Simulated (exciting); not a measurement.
# Electron–core-hole interaction in the Cl K spectrum of TlClO3, part 3 of 3

How far do the exchange and direct terms reshape the Cl K edge of TlClO3?

exciting sodium; X-ray absorption, core-level Bethe-Salpeter equation, exchange and statically screened direct term, Tamm-Dancoff, all-electron LAPW+lo LDA.

So far. Step 6 (Exchange alone): Maxima (height): 2.1 eV (0.47), 6.3 eV (0.08), 8.7 eV (0.13) and 11.4 eV (0.12). The spectrum is that of the independent-particle run within 1 %. Step 7 (Another input): What this input changed: empty states in the screening from 62 to 3.

## (8) Coarser mesh

Changed against the first singlet run: k mesh from 3×3×3 to 2×2×2.

The input, input.xml:

```
<input>
  <title>TlClO3</title>
  <structure speciespath="." autormt="false" epslat="1.0e-5">
    <crystal>
      <basevect>5.7791373111 3.3365864824 5.4964561106</basevect>
      <basevect>-5.7791373111 3.3365864824 5.4964561106</basevect>
      <basevect>0.0000000000 -6.6731729645 5.4964561106</basevect>
    </crystal>
    <species speciesfile="Tl.xml" rmt="2.010">
      <atom coord="0.9993440000 0.9993440000 0.9993440000"/>
    </species>
    <species speciesfile="Cl.xml" rmt="1.387">
      <atom coord="0.5111580000 0.5111580000 0.5111580000"/>
    </species>
    <species speciesfile="O.xml" rmt="1.387">
      <atom coord="0.4442280000 0.8410420000 0.4442280000"/>
      <atom coord="0.4442280000 0.4442280000 0.8410420000"/>
      <atom coord="0.8410420000 0.4442280000 0.4442280000"/>
    </species>
  </structure>
  <groundstate do="skip" xctype="LDA_PW" ngridk="3 3 3" rgkmax="7" gmaxvr="14" nempty="8" swidth="0.001" maxscl="100" epsengy="1e-5"/>
  <xs xstype="BSE" ngridk="2 2 2" ngridq="2 2 2" vkloff="0.097 0.273 0.493" rgkmax="7" nempty="37" gqmax="3" lmaxapwwf="5" lmaxemat="2" broad="0.01654" tevout="true">
    <energywindow intv="100.418 102.035" points="439"/>
    <screening screentype="full" nempty="62"/>
    <BSE xas="true" xasspecies="2" xasatom="1" xasedge="K" bsetype="singlet" nstlxas="1 33"/>
    <qpointset>
      <qpoint>0 0 0</qpoint>
    </qpointset>
    <plan>
      <doonly task="xsgeneigvec"/>
      <doonly task="writepmatxs"/>
      <doonly task="scrgeneigvec"/>
      <doonly task="scrwritepmat"/>
      <doonly task="screen"/>
      <doonly task="scrcoulint"/>
      <doonly task="exccoulint"/>
    </plan>
  </xs>
</input>
```

The run is started by

```sh
$ OMP_NUM_THREADS=1 mpirun -n 2 exciting
```

Numbers of over 12 decimals in the logs are rounded to 6 here.

What it wrote:

```text
| EXCITING SODIUM started for task xsgeneigvec ( 301)                          =
One-shot GS runs for BSE calculations
One-shot GS runs for k+qmt/2 grids
Info(xsgeneigvec): Generating eigenvectors for Q-point      1
Info(xsgeneigvec): Generation of eigenvectors finished
| EXCITING SODIUM started for task writepmatxs ( 320)                          =
Info(writepmatxs): Momentum matrix elements finished
| EXCITING SODIUM started for task scrgeneigvec ( 401)                         =
One-shot GS runs for BSE calculations
One-shot GS runs for k+qmt/2 grids
Info(xsgeneigvec): Generating eigenvectors for Q-point      1
Using screening GS parameters.
Info(xsgeneigvec): Generation of eigenvectors finished
| EXCITING SODIUM started for task scrwritepmat ( 420)                         =
Info(writepmatxs): Momentum matrix elements finished
Info(scrwritepmat): Momentum matrix elements for screening finished
| EXCITING SODIUM started for task screen ( 430)                               =
Info(screenlauncher): Calculating screening for unshifted q-grid.
Info(screenlauncher): Number of q points:       4
Info(screenlauncher): lowest (partially)  unoccupied state:     23
Info(screenlauncher): highest (partially) occupied state  :     22
Info(screenlauncher): number of occupied states considered:   22
Info(screenlauncher): number of unoccupied states considered:   63
Info(screenlauncher): Starting loop over q-points
Info(screenlauncher): Screening for unshifted q-grid finished
Info(screenlauncher): Screening finished
| EXCITING SODIUM started for task scrcoulint ( 440)                           =
Info(scrcoulintlauncher): Setting up screened Coulomb interaction matrix W.
Info(scrcoulintlauncher): Using momentum transfer vectors from list :   1 to  1
Info(scrcoulintlauncher): Calculating screened Coulomb interaction matrix W
Info(scrcoulintlauncher): Momentum transfer list index: iqmt=  1
Info(scrcoulintlauncher): Momentum transfer: vqmtl=   0.000   0.000   0.000
Info(scrcoulintlauncher): Calculating RR block of W
Info(scrcoulint): Inspecting occupations...
Info(setranges_modxs): Number of non-reduced k-points:        8
Info(setranges_modxs): Number of states considered:       60
Info(setranges_modxs): Number of (partially) occupied states:       10
Info(setranges_modxs): Highest (partially) occupied states:       22
Info(setranges_modxs): Number of (partially) unoccupied states:       38
Info(setranges_modxs): Lowest (partially) unoccupied states:       23
Info(scrcoulint): Selecting transitions...
Info(select_transitions): Inspecting transitions in the  band interval:
  lowest occupied state:   1
  highest occupied state:   2
  lowest unoccupied state:  23
  highest unoccupied state:  55
  Opening gap with a scissor of:      0.000/H      0.000/eV
Info(select_transitions): Number of participating transitions:     528
Info(scrcoulint): Size of file SCCLI will be about     0.002337 GB
Info(scrcoulint): Using q-grid
Info(scrcoulint): Number of reduced q-points:      4
Info(scrcoulint): Number of non-reduced q-points:      8
```

Elapsed: 2.4 min, on 2 MPI ranks of Arm Neoverse V1, shared host.

The run was cut off at its time limit.

## (9) The levels of theory side by side

```
  level  curve passes 0.15 (eV)  highest maximum (eV)  its height
     IP                     0.4                   2.1        0.47
    RPA                     0.4                   2.1        0.47
singlet                    -4.7                  -3.7        1.00
```

```
E (eV)    IP   RPA  singlet
  -7.0  0.00  0.00     0.02
  -6.0  0.00  0.00     0.04
  -5.0  0.00  0.00     0.11
  -4.0  0.01  0.01     0.69
  -3.0  0.01  0.01     0.54
  -2.0  0.02  0.02     0.12
  -1.0  0.03  0.03     0.06
   0.0  0.09  0.09     0.05
   1.0  0.27  0.27     0.04
   2.0  0.47  0.47     0.03
   3.0  0.34  0.34     0.03
   4.0  0.09  0.09     0.06
   5.0  0.04  0.04     0.10
   6.0  0.07  0.07     0.09
   7.0  0.07  0.07     0.12
   8.0  0.10  0.10     0.09
   9.0  0.12  0.13     0.10
  10.0  0.09  0.09     0.09
  11.0  0.11  0.11     0.07
  12.0  0.10  0.10     0.06
  13.0  0.09  0.09     0.06
  14.0  0.07  0.07     0.07
  15.0  0.07  0.07     0.06
  16.0  0.10  0.10     0.04
  17.0  0.11  0.11     0.03
```

## (10) Results

```json
{
  "absorber and edge": "Cl K, atom 2",
  "surroundings": "nearest neighbours 3 O at 1.51 Å (site symmetry 3m)",
  "first bright state": "-3.71 eV from the Kohn–Sham onset, on this mesh",
  "highest maximum": "-3.7 eV",
  "cost of the BSE run": "32 min on 2 MPI ranks of Arm Neoverse V1, shared host; the last task ran on as many threads"
}
```

**Reading.** Is a core exciton bound? Yes on this mesh: the first bright state (over 5 % of the brightest) lies at -3.71 eV from the Kohn–Sham onset. Exchange alone changes the independent-particle spectrum by 0.3 % r.m.s. A mesh of 27 points doesn't converge binding energies, and fine structure above the first lines is partly noise of the mesh. Exchange and the short-range direct term aren't converged in the kernel cutoff. The zero comes from the shifted mesh, which comes near the band minimum without meeting it. The Kohn–Sham onset, 2744 eV, is no photon energy: the scale needs a rigid shift. Bands and screening come from semilocal DFT, whose small gap overscreens. Vibrations and energy-dependent lifetimes are left out. The structure is a Materials Project entry, computed there, and may be a hypothetical form.

[Banner, clock and machine lines of the logs are left out without a mark of their own.]

[Logs are printed without paths, hosts, clocks, repeated set-up lines and the standing remarks that a program may print on its own settings, such as how far it seeks lower states.]

[Hosts, paths, dates, database ids (printed as entryN), source tags and the programs' standing remarks are cut or masked in the printed files.]
